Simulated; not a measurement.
# Exchange couplings of the two nearest Mn shells in tetragonal MnPt and the energy of a third spin arrangement

Ordered tetragonal MnPt serves as the antiferromagnetic pinning layer in magnetic sensors. Anyone who models such a layer needs the couplings between its Mn moments. Two energy differences give two couplings, but are these good enough to predict the energy of an arrangement that wasn't used to find them?

The energies below are computed in the local density approximation (LDA), from a starting structure taken from the Crystallography Open Database.

| quantity | symbol | value | unit | origin |
| --- | --- | --- | --- | --- |
| energy of arrangement A (4 atoms in the cell) less the parallel state, per Mn atom | $\Delta E_A$ | −361.4 | meV | computed [1] |
| energy of arrangement B (4 atoms in the cell) less the parallel state, per Mn atom | $\Delta E_B$ | −280.9 | meV | computed [1] |
| moment on Mn in the parallel state (atomic sphere) | $m$ | 3.57 | μB | computed [1] |
| largest change of the moment between the arrangements | $\delta m$ | 2.2 | % | computed [1] |

[1] Computed: unnamed code, LDA, smearing 0.1 eV, collinear, self-consistent, no spin-orbit coupling.

Constants: $k_B$ = 8.6173×10⁻⁵ eV/K.

The Mn atoms form a simple tetragonal lattice. Shell 1 lies along the sides of the square in the plane, shell 2 straight above and below, and shell 3 along the diagonals of the square.

Mn–Mn shells and the mean number of antiparallel neighbours of one Mn atom in each arrangement (counted from the cells):

| shell | distance (Å) | neighbours z | antiparallel in A | antiparallel in B | antiparallel in C |
| --- | --- | --- | --- | --- | --- |
| 1 | 2.830 | 4 | 4 | 4 | 2 |
| 2 | 3.660 | 2 | 0 | 2 | 2 |
| 3 | 4.002 | 4 | 0 | 0 | 4 |

## A student's solution (contains a mistake)

Each antiparallel neighbour in shell $n$ costs $2J_n$. With two shells,

$$\Delta E_A = 8J_1,\qquad \Delta E_B = 8J_1+4J_2 .$$

So

$$J_1=\frac{-361.4}{8}=-45.17\ \text{meV},\qquad J_2=\frac{-280.9+361.4}{4}=20.12\ \text{meV}.$$

In arrangement C, two neighbours are antiparallel in each shell. The cell holds two Mn atoms, so I multiply by two:

$$\Delta E_C = 2\times2\times\left[2\times(-45.17)+2\times20.12\right]=-200.4\ \text{meV per Mn atom}.$$

## Tutor's comments: energy per atom and energy per cell

The couplings are right; the prediction is twice too large. The table counts the neighbours of one Mn atom, so the formula already gives the energy per Mn atom. The extra factor of two turns it into the energy of a cell with two Mn atoms, which the solution then labels as per atom.

Putting a fitted arrangement back would have shown this. For B, the correct formula gives

$$2\times\left[4\times(-45.17)+2\times20.12\right]=-280.9\ \text{meV},$$

which is the energy that went in. The student's last line would return twice that.

## From pair energies to a count of turned neighbours

The starting point is a classical energy for unit vectors $\mathbf e_i$ along the moments,

$$E=-\sum_{i\ne j}J_{ij}\,\mathbf e_i\cdot\mathbf e_j ,$$

where each pair is counted twice and $J>0$ favours parallel moments. This assumes moments of fixed size and couplings that don't depend on the arrangement. The first assumption is well supported, since the Mn moment changes by at most 2.2 %.

The parallel state has energy $-\sum_n z_nJ_n$ per Mn atom. Turning a neighbour over changes $\mathbf e_i\cdot\mathbf e_j$ from $+1$ to $-1$, so an arrangement X with $n_{Xn}$ antiparallel neighbours in shell $n$ has

$$\Delta E_X=2\sum_n n_{Xn}J_n .$$

The second approximation is to stop after two shells. The equations for A and B are then independent, their determinant being $4\times2-0\times4=8$.

## The prediction redone

$$\Delta E_C=2\times\left[2\times(-45.17)+2\times20.12\right]=-100.2\ \text{meV per Mn atom}.$$

The counts offer a check without any couplings. In the first two shells, C equals B less half of A, so $\Delta E_C=\Delta E_B-\tfrac12\Delta E_A=-280.9+180.7=-100.2$ meV.

## The same couplings in other forms

In a mean field, a moment feels $2\sum_n z_nJ_n$ times the average direction of its neighbours, and a free classical unit vector responds as $1/(3k_BT)$. The Curie–Weiss temperature is therefore

$$\theta=\frac{2\sum_n z_nJ_n}{3k_B}=\frac{-280.9\times10^{-3}\ \text{eV}}{3\times8.6173\times10^{-5}\ \text{eV/K}}=-1090\ \text{K}.$$

The numerator is $\Delta E_B$ itself, because B turns over every neighbour in both shells.

Spin models often use $H=\sum J'\,\mathbf S_i\cdot\mathbf S_j$ with each pair counted once. Equating the pair energies gives $J'=-2J/S^2$. With $S=m/2$,

$$J_1'=\frac{-2\times(-45.17)}{(3.57/2)^2}=28.4\ \text{meV}.$$

This value depends on the radius of the sphere in which $m$ is measured; $J_1$ does not.

## Comparison with the full calculation

| quantity | estimate | reference | unit | estimate less reference |
| --- | --- | --- | --- | --- |
| energy of arrangement C (4 atoms in the cell) less the parallel state, per Mn atom | −100.2 | −65.95 (a) | meV | −34.2 (−52 %) |

(a) Full calculation, as in [1].

The reference is a self-consistent calculation at the same LDA level, so the comparison tests the two-shell model and not the functional. The model correctly puts C below the parallel state, but by about half as much again as it should.

The obvious suspect is shell 3, which is fully antiparallel in C and untouched in A and B. Two further arrangements test that idea.

Arrangements: antiparallel neighbours in the three nearest shells and energy over the parallel state: the other members of the series, which the estimate doesn't use (computed: unnamed code, LDA plane-wave spin-polarised DFT, collinear, default PAW files, self-consistent single point):

| n₁ | n₂ | n₃ | ΔE (meV a magnetic atom) |
| --- | --- | --- | --- |
| 2.000 | 0 | 4.000 | −232.8 |
| 0 | 2.000 | 0 | −65.87 |

The first has the same in-plane stripes as C, but stacked parallel. The two-shell model gives it $4J_1=-180.7$ meV, which is about 52 meV too high, whereas C came out too low. Shell 3 enters both with the same count, so it can't be the only cause.

The second consists of parallel layers stacked antiparallel. The model gives it $4J_2=+80.5$ meV, which has the wrong sign. Its energy nearly equals that of C, but the counts show a different pattern, and the pair model gives no reason for the coincidence.

The trouble lies between the layers. Reversing every second layer should always cost $4J_2$ if only three shells act. It costs $-65.87$ meV for parallel layers, $+80.5$ meV for the checkerboard layers of A and B, and about $+170$ meV for stripes. In the full calculation Pt carries an induced moment of about 0.35 μB in the parallel state and none in the other arrangements. But the parallel state drops out of the last two differences, which still disagree, so this moment can't be the whole explanation.

Slanted bonds can account for the spread. There are eight neighbours one side and one layer away (shell 4, roughly 4.6 Å) and eight one diagonal and one layer away (shell 5, roughly 5.4 Å). Counting which of them are turned over gives

$$\begin{aligned}
4J_2+16J_4+16J_5&\approx-66\ \text{meV}&&\text{(parallel layers)}\\
4J_2-16J_4+16J_5&\approx 80\ \text{meV}&&\text{(checkerboard)}\\
4J_2-16J_5&\approx 170\ \text{meV}&&\text{(stripes)}
\end{aligned}$$

Hence $J_4$ is roughly $-4.6$ meV, $J_5$ roughly $-5$ meV and $J_2$ roughly 22 meV. With these shells included, the reference for C should exceed the two-shell estimate by $8J_3+16J_4-16J_5$. The last two terms are large but nearly cancel, which leaves $J_3$ at roughly $+3.5$ meV.

This explanation is argued, not shown: five couplings fitted to five energies leave nothing over as a test. Couplings that change with the arrangement, or four-spin ring terms, could produce part of the same pattern.

The fitted $J_1$ and $J_2$ are thus effective values. All eight shell-4 neighbours are antiparallel in A, so if the five-shell reading is right, $J_1$ has absorbed $2J_4$, roughly $-9$ meV. The strong antiparallel coupling in the plane is secure, but two shells are too few for reliable energies of new arrangements.

## Where the formula holds

The energy formula applies to collinear arrangements on a fixed lattice, with moments of nearly constant size and negligible coupling beyond the shells kept. In MnPt the two-shell form fails once the stacking or the in-plane pattern changes. More shells, fitted to more arrangements than there are unknowns, would show whether pair couplings suffice.

For canted moments, biquadratic exchange may matter; it is the same for parallel and antiparallel pairs and so can't be seen in these energies. The preferred axis of the moments requires spin–orbit coupling.

The Curie–Weiss form belongs to temperatures well above magnetic ordering. Near the transition, correlated fluctuations call for a simulation of the spin model, and deep in the ordered state spin waves take over. Because MnPt is a metal, strong thermal disorder of the moments, doping or a change of composition can alter the couplings themselves, which must then be computed anew for that state.

Measured cost of this study's runs, whether or not they are used above (SCF, LDA, spin-polarised, MnPt, cutoff 420 eV), all on 2 threads of Arm Neoverse V2, shared host:

| atoms | k-mesh | wall time |
| --- | --- | --- |
| 2 | 12×12×10 | 5.8 s |
| 4 | 12×12×12 | 9.6 s |
| 4 | 12×12×5 | 5.2 s |
| 4 | 12×6×10 | 9.9 s |
| 4 | 6×12×10 | 6.4 s |
| 4 | 12×9×9 | 11 s |
